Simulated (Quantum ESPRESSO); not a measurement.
# Monolayer GaS, strain +1 %: surface electronic structure, part 4 of 5

How far below the vacuum do the levels of monolayer GaS, strain +1 % lie, and where along the normal do they sit?

Quantum ESPRESSO 7.5; DFT, PBEsol, plane waves, ultrasoft GBRV pseudopotentials, scalar-relativistic.

So far: The structure; Projected DOS and spectra; Relaxing the atoms; Self-consistent run; Planar potential and vacuum level.

## (6) Bands by layer

The bands are solved at chosen points on the fixed potential, and their plane-wave coefficients give each state's share by layer.

The input, bands.in:

```
&control
  calculation = 'bands'
  prefix = 'pes'
  outdir = './tmp'
  pseudo_dir = './pp'
  verbosity = 'high'
/
&system
  ibrav = 0
  nat = 4
  ntyp = 2
  ecutwfc = 40.0
  ecutrho = 200.0
  occupations = 'smearing'
  nbnd = 33
  smearing = 'fd'
  degauss = 0.00147
/
&electrons
  conv_thr = 2.4e-08
  mixing_beta = 0.3
  electron_maxstep = 120
  mixing_mode = 'local-TF'
  diago_full_acc = .true.
/
ATOMIC_SPECIES
S 32.0600 s_pbesol_v1.4.uspp.F.UPF
Ga 69.7230 ga_pbesol_v1.4.uspp.F.UPF
CELL_PARAMETERS angstrom
 3.620850070 0.000000000 0.000000000
 -1.810425030 3.135746680 0.000000000
 0.000000000 0.000000000 19.650002100
ATOMIC_POSITIONS crystal
S 0.666666670 0.333333330 0.615519110
Ga 0.333333330 0.666666670 0.561744300
Ga 0.333333330 0.666666670 0.438255700
S 0.666666670 0.333333330 0.384480890
K_POINTS crystal
48
 0.33333333 0.33333333 0.00000000 1
 0.31666667 0.31666667 0.00000000 1
 0.30000000 0.30000000 0.00000000 1
 0.28333333 0.28333333 0.00000000 1
 0.26666667 0.26666667 0.00000000 1
 0.25000000 0.25000000 0.00000000 1
 ! [... 40 more points ...]
 0.36666667 0.26666667 0.00000000 1
 0.35000000 0.30000000 0.00000000 1
```

Launch:

```
$ OMP_NUM_THREADS=1 mpirun -n 4 pw.x -nk 4 -in bands.in > bands.out
```

Output:

```text
[banner, memory and clock lines left out]
Program PWSCF v.7.5 starts

          URL

     Atomic positions and unit cell read from directory:
     ./tmp/pes.save/

     Message from routine setup:
     using ibrav=0 with symmetry is DISCOURAGED, use correct ibrav instead

     G-vector sticks info

     bravais-lattice index     =            0
     lattice parameter (alat)  =       6.8424  a.u.
     unit-cell volume          =    1505.6038 (a.u.)^3
     number of atoms/cell      =            4
     number of atomic types    =            2
     number of electrons       =        50.00
     number of Kohn-Sham states=           33
     kinetic-energy cutoff     =      40.0000  Ry
     charge density cutoff     =     200.0000  Ry
     Exchange-correlation= SLA  PW   PSX  PSC
                           (   1   4  10   8   0   0   0)

     celldm(1)=   6.842415  celldm(2)=   0.000000  celldm(3)=   0.000000
     celldm(4)=   0.000000  celldm(5)=   0.000000  celldm(6)=   0.000000

     crystal axes: (cart. coord. in units of alat)
               a(1) = (   1.000000   0.000000   0.000000 )
               a(2) = (  -0.500000   0.866025   0.000000 )
               a(3) = (   0.000000   0.000000   5.426903 )

     reciprocal axes: (cart. coord. in units 2 pi/alat)
               b(1) = (  1.000000  0.577351 -0.000000 )
               b(2) = (  0.000000  1.154701  0.000000 )
               b(3) = (  0.000000 -0.000000  0.184267 )

     PseudoPot. # 1 for S  read from file:
     ./pp/s_pbesol_v1.4.uspp.F.UPF
     Pseudo is Ultrasoft + core correction, Zval =  6.0
     Generated by new atomic code, or converted to UPF format
     Using radial grid of  907 points,  6 beta functions with:
                l(1) =   0
                l(2) =   0
                l(3) =   1
                l(4) =   1
                l(5) =   2
                l(6) =   2
     Q(r) pseudized with  8 coefficients,  rinner =    1.300   1.300   1.300
                                                       1.300   1.300

     PseudoPot. # 2 for Ga read from file:
     ./pp/ga_pbesol_v1.4.uspp.F.UPF
     Pseudo is Ultrasoft + core correction, Zval = 19.0
     Generated by new atomic code, or converted to UPF format
     Using radial grid of  871 points,  6 beta functions with:
                l(1) =   0
                l(2) =   0
                l(3) =   1
                l(4) =   1
                l(5) =   2
                l(6) =   2
     Q(r) pseudized with  8 coefficients,  rinner =    1.250   1.250   1.250
                                                       1.250   1.250

     atomic species   valence    mass     pseudopotential
     S                 6.00    32.06000     S ( 1.00)
     Ga               19.00    69.72300     Ga( 1.00)

     12 Sym. Ops. (no inversion) found

                                    s                        frac. trans.

      isym =  1     identity

 cryst.   s( 1) = (     1          0          0      )
                  (     0          1          0      )
                  (     0          0          1      )

 cart.    s( 1) = (  1.0000000  0.0000000  0.0000000 )
                  (  0.0000000  1.0000000  0.0000000 )
                  (  0.0000000  0.0000000  1.0000000 )

      isym =  2     180 deg rotation - cart. axis [0,1,0]

 cryst.   s( 2) = (    -1          0          0      )
                  (     1          1          0      )
                  (     0          0         -1      )

 cart.    s( 2) = ( -1.0000000  0.0000000  0.0000000 )
                  (  0.0000000  1.0000000  0.0000000 )
                  (  0.0000000  0.0000000 -1.0000000 )

      isym =  3     120 deg rotation - cryst. axis [0,0,1]

 cryst.   s( 3) = (     0          1          0      )
                  (    -1         -1          0      )
                  (     0          0          1      )

 cart.    s( 3) = ( -0.5000000 -0.8660258  0.0000000 )
                  (  0.8660250 -0.5000000  0.0000000 )
                  (  0.0000000  0.0000000  1.0000000 )

      isym =  4     120 deg rotation - cryst. axis [0,0,-1]

 cryst.   s( 4) = (    -1         -1          0      )
                  (     1          0          0      )
                  (     0          0          1      )

 cart.    s( 4) = ( -0.5000000  0.8660258  0.0000000 )
                  ( -0.8660250 -0.5000000  0.0000000 )
                  (  0.0000000  0.0000000  1.0000000 )

      isym =  5     180 deg rotation - cryst. axis [1,-1,0]

 cryst.   s( 5) = (     0         -1          0      )
[...]
cart.    s( 5) = (  0.5000000 -0.8660258  0.0000000 )
[...]
isym =  6     180 deg rotation - cryst. axis [2,1,0]

 cryst.   s( 6) = (     1          1          0      )
[...]
cart.    s( 6) = (  0.5000000  0.8660258  0.0000000 )
[...]
isym =  7     inv. 180 deg rotation - cart. axis [0,0,1]

 cryst.   s( 7) = (     1          0          0      )
[...]
cart.    s( 7) = (  1.0000000  0.0000000  0.0000000 )
[...]
isym =  8     inv. 180 deg rotation - cart. axis [1,0,0]

 cryst.   s( 8) = (    -1          0          0      )
[...]
cart.    s( 8) = ( -1.0000000  0.0000000  0.0000000 )
[...]
isym =  9     inv.  60 deg rotation - cryst. axis [0,0,1]

 cryst.   s( 9) = (    -1         -1          0      )
[...]
cart.    s( 9) = ( -0.5000000  0.8660258  0.0000000 )
[...]
isym = 10     inv.  60 deg rotation - cryst. axis [0,0,-1]

 cryst.   s(10) = (     0          1          0      )
[...]
cart.    s(10) = ( -0.5000000 -0.8660258  0.0000000 )
[...]
isym = 11     inv. 180 deg rotation - cryst. axis [0,1,0]

 cryst.   s(11) = (     1          1          0      )
                  (     0         -1          0      )
                  (     0          0          1      )

 cart.    s(11) = (  0.5000000  0.8660258  0.0000000 )
                  (  0.8660250 -0.5000000  0.0000000 )
                  (  0.0000000  0.0000000  1.0000000 )

      isym = 12     inv. 180 deg rotation - cryst. axis [1,1,0]

 cryst.   s(12) = (     0         -1          0      )
                  (    -1          0          0      )
                  (     0          0          1      )

 cart.    s(12) = (  0.5000000 -0.8660258  0.0000000 )
                  ( -0.8660250 -0.5000000  0.0000000 )
                  (  0.0000000  0.0000000  1.0000000 )

   Cartesian axes

     site n.     atom                  positions (alat units)
         1        S      tau(   1) = (   0.5000000   0.2886750   3.3403625  )
[...]
k(    1) = (   0.3333333   0.5773505   0.0000000), wk =   0.0416667
        k(    2) = (   0.3166667   0.5484830   0.0000000), wk =   0.0416667
        k(    3) = (   0.3000000   0.5196155   0.0000000), wk =   0.0416667
        k(    4) = (   0.2833333   0.4907480   0.0000000), wk =   0.0416667
        k(    5) = (   0.2666667   0.4618804   0.0000000), wk =   0.0416667
        k(    6) = (   0.2500000   0.4330129   0.0000000), wk =   0.0416667
        k(    7) = (   0.2333333   0.4041454   0.0000000), wk =   0.0416667
        k(    8) = (   0.2166667   0.3752779   0.0000000), wk =   0.0416667
        k(    9) = (   0.2000000   0.3464103   0.0000000), wk =   0.0416667
        k(   10) = (   0.1833333   0.3175428   0.0000000), wk =   0.0416667
        k(   11) = (   0.1666667   0.2886753   0.0000000), wk =   0.0416667
        k(   12) = (   0.1500000   0.2598077   0.0000000), wk =   0.0416667
        k(   13) = (   0.1333333   0.2309402   0.0000000), wk =   0.0416667
        k(   14) = (   0.1166667   0.2020727   0.0000000), wk =   0.0416667
        k(   15) = (   0.1000000   0.1732052   0.0000000), wk =   0.0416667
        k(   16) = (   0.0833333   0.1443376   0.0000000), wk =   0.0416667
[...]
cryst. coord.
[...]
k(   41) = (   0.4666667   0.0666667   0.0000000), wk =   0.0416667
        k(   42) = (   0.4500000   0.1000000   0.0000000), wk =   0.0416667
        k(   43) = (   0.4333333   0.1333333   0.0000000), wk =   0.0416667
        k(   44) = (   0.4166667   0.1666667   0.0000000), wk =   0.0416667
        k(   45) = (   0.4000000   0.2000000   0.0000000), wk =   0.0416667
        k(   46) = (   0.3833333   0.2333333   0.0000000), wk =   0.0416667
        k(   47) = (   0.3666667   0.2666667   0.0000000), wk =   0.0416667
        k(   48) = (   0.3500000   0.3000000   0.0000000), wk =   0.0416667

     Dense  grid:    71999 G-vectors     FFT dimensions: (  32,  32, 180)

     Smooth grid:    51467 G-vectors     FFT dimensions: (  27,  27, 150)

     Dynamical RAM for                 wfc:       3.24 MB

     Dynamical RAM for     wfc (w. buffer):       3.24 MB

     Dynamical RAM for           str. fact:       2.20 MB

     Dynamical RAM for           local pot:       0.00 MB

     Dynamical RAM for          nlocal pot:       7.07 MB

     Dynamical RAM for                qrad:       2.27 MB

     Dynamical RAM for          rho,v,vnew:       7.51 MB

     Dynamical RAM for           G-vectors:       4.51 MB

     Dynamical RAM for          h,s,v(r/c):       0.20 MB

     Dynamical RAM for          <psi|beta>:       0.04 MB

     Dynamical RAM for                 psi:       6.48 MB

     Dynamical RAM for                hpsi:       6.48 MB

     Dynamical RAM for                spsi:       6.48 MB

     Dynamical RAM for      wfcinit/wfcrot:       6.50 MB

     Dynamical RAM for           addusdens:      52.46 MB

     The potential is recalculated from file :
     ./tmp/pes.save/charge-density

     negative rho (up, down):  3.469E-04 0.000E+00
     Starting wfcs are   32 randomized atomic wfcs +    1 random wfcs

     Band Structure Calculation
     Davidson diagonalization with overlap

     Computing kpt #:     1  of    12 on this pool

     Computing kpt #:     2  of    12 on this pool

     Computing kpt #:     3  of    12 on this pool

     Computing kpt #:     4  of    12 on this pool

     Computing kpt #:     5  of    12 on this pool

     Computing kpt #:     6  of    12 on this pool

     Computing kpt #:     7  of    12 on this pool

     Computing kpt #:     8  of    12 on this pool

     Computing kpt #:     9  of    12 on this pool

     Computing kpt #:    10  of    12 on this pool

     Computing kpt #:    11  of    12 on this pool

     Computing kpt #:    12  of    12 on this pool

     ethr =  4.80E-11,  avg # of iterations = 59.2

     End of band structure calculation

          k = 0.3333 0.5774 0.0000 (  6465 PWs)   bands (ev):

   -94.8511 -94.8511 -94.8500 -94.8500 -94.8174 -94.8007 -15.8053 -15.7353
   -15.6047 -15.5393 -15.4513 -15.4175 -15.4079 -15.3215 -15.3129 -15.1651
   -12.8538 -12.7421  -8.1382  -7.2155  -5.6777  -5.2556  -3.6575  -2.9741
    -2.7979   1.3010   2.5303   3.6135   4.4436   5.6945   6.5209   7.1801
     7.2633

          k = 0.3167 0.5485 0.0000 (  6435 PWs)   bands (ev):

   -94.8511 -94.8510 -94.8499 -94.8499 -94.8173 -94.8007 -15.8051 -15.7350
   -15.6048 -15.5389 -15.4519 -15.4170 -15.4080 -15.3226 -15.3118 -15.1652
   -12.8644 -12.7512  -8.1360  -7.2140  -5.6472  -5.2241  -3.6923  -2.9809
    -2.7692   1.3220   2.5205   3.6041   4.4594   5.6201   6.4589   7.1715
     7.2739

          k = 0.3000 0.5196 0.0000 (  6447 PWs)   bands (ev):

   -94.8512 -94.8510 -94.8500 -94.8499 -94.8173 -94.8007 -15.8045 -15.7338
   -15.6050 -15.5380 -15.4533 -15.4158 -15.4082 -15.3249 -15.3095 -15.1659
   -12.8986 -12.7807  -8.1221  -7.2002  -5.5607  -5.1368  -3.7933  -3.0023
    -2.6840   1.3832   2.5001   3.5737   4.4996   5.4590   6.3562   7.0068
     7.1253

          k = 0.2833 0.4907 0.0000 (  6453 PWs)   bands (ev):

   -94.8512 -94.8510 -94.8499 -94.8499 -94.8174 -94.8007 -15.8030 -15.7315
   -15.6053 -15.5365 -15.4550 -15.4145 -15.4087 -15.3274 -15.3070 -15.1672
   -12.9581 -12.8321  -8.0870  -7.1615  -5.4271  -5.0049  -3.9397  -3.0396
    -2.5575   1.4789   2.4814   3.5234   4.5478   5.2749   6.2741   6.6758
     7.0331

          k = 0.2667 0.4619 0.0000 (  6451 PWs)   bands (ev):

[...]
6.8608

          k = 0.2500 0.4330 0.0000 (  6469 PWs)   bands (ev):

[...]
6.6394

          k = 0.2333 0.4041 0.0000 (  6449 PWs)   bands (ev):

[...]
6.5196

          k = 0.2167 0.3753 0.0000 (  6449 PWs)   bands (ev):

[...]
6.5918

          k = 0.2000 0.3464 0.0000 (  6457 PWs)   bands (ev):

[...]
6.4057

          k = 0.1833 0.3175 0.0000 (  6455 PWs)   bands (ev):

[...]
6.1410

          k = 0.1667 0.2887 0.0000 (  6425 PWs)   bands (ev):

[...]
5.8849

          k = 0.1500 0.2598 0.0000 (  6413 PWs)   bands (ev):

[...]
5.6567

          k = 0.1333 0.2309 0.0000 (  6401 PWs)   bands (ev):

[...]
5.4682

          k = 0.1167 0.2021 0.0000 (  6391 PWs)   bands (ev):

[...]
5.3849

          k = 0.1000 0.1732 0.0000 (  6385 PWs)   bands (ev):

[...]
5.4157

          k = 0.0833 0.1443 0.0000 (  6387 PWs)   bands (ev):

[...]
5.4053

[...]
k = 0.4667 0.3464 0.0000 (  6454 PWs)   bands (ev):

[...]
7.6958

          k = 0.4500 0.3753 0.0000 (  6442 PWs)   bands (ev):

[...]
7.8498

          k = 0.4333 0.4041 0.0000 (  6431 PWs)   bands (ev):

[...]
7.9242

          k = 0.4167 0.4330 0.0000 (  6429 PWs)   bands (ev):

[...]
7.9004

          k = 0.4000 0.4619 0.0000 (  6439 PWs)   bands (ev):

[...]
7.7999

          k = 0.3833 0.4907 0.0000 (  6439 PWs)   bands (ev):

[...]
7.6546

          k = 0.3667 0.5196 0.0000 (  6447 PWs)   bands (ev):

   -94.8512 -94.8511 -94.8499 -94.8499 -94.8173 -94.8007 -15.8052 -15.7344
   -15.6049 -15.5378 -15.4540 -15.4149 -15.4078 -15.3255 -15.3091 -15.1656
   -12.8873 -12.7712  -8.1471  -7.2310  -5.5504  -5.1188  -3.7528  -2.9961
    -2.7311   1.3763   2.4697   3.5900   4.4811   5.3094   6.1135   7.1725
     7.4252

          k = 0.3500 0.5485 0.0000 (  6451 PWs)   bands (ev):

   -94.8511 -94.8510 -94.8500 -94.8499 -94.8173 -94.8007 -15.8052 -15.7350
   -15.6047 -15.5389 -15.4520 -15.4169 -15.4079 -15.3228 -15.3117 -15.1652
   -12.8630 -12.7500  -8.1393  -7.2181  -5.6458  -5.2217  -3.6862  -2.9801
    -2.7763   1.3213   2.5165   3.6062   4.4581   5.5948   6.4084   7.1980
     7.2807

     XML data file, pseudopotentials, collected wavefunctions

                                        0.00s GPU  (     788 calls)
```

Elapsed: 2 min, on 4 MPI ranks of Intel Xeon at 2.50GHz (Skylake/Cascade Lake), shared host.

A(k,E), total over k along the path and E. Zero: valence-band maximum.

Ten even steps from '_' (0.05 eV⁻¹) to '@' (4.43 eV⁻¹), each cell a mean:
```
......____....::::--====++======++++++++--........==++::....
::::::----------::::------------..____..--++++++++++--::::::
..........::....--==::______....____________......______....
::::::::--==++++==::::::..::::----::..______________::::::::
__..::::::..____..::....::....----====--::..____..----::..__
::::..______________..::..::::______..----========--....::::
________________________....______________........__________
____________________________________________________________
____________________________________________________________
____________________________________________________________
__________..::::::::::--------::::::::..____________________
______::::..________..--++--::..______..::..________________
------..________::++##@@%%@@%%++==::..____::----------------
==----::::..::==++==++..__..====--==++++==========--------==
--::......==##++==--__________--==----++++********--::::----
__..::--====::::::..__________..::::..____....::::====..____
__..::++++----::::::::::::::::::::::::::::::::::::------..__
--==--::____..::..______________..::....____________..--==--
::::________::..____________________::__________________..::
________..::__________________________::..__________________
....::::::____....______________....____::::__________......
..........::::::::::::::::::::::::::::::....::::::::::::::..
```
Columns: k along the path (Å⁻¹) from 0 to 2.74; rows upwards: E (eV) from -6.31 to 5.49.

(Part 4 of 5 ends here.)

[Logs are printed without paths, hosts, clocks, repeated set-up lines and the standing remarks that a program may print on its own settings, such as how far it seeks lower states.]

[Hosts, paths, dates, database ids (printed as entryN), source tags and the programs' standing remarks are cut or masked in the printed files.]

[Maps of the electrostatic potential energy from the unnamed code leave out the sawtooth potential of an applied field or a dipole correction, so their vacuum need not be flat; work functions include it.]
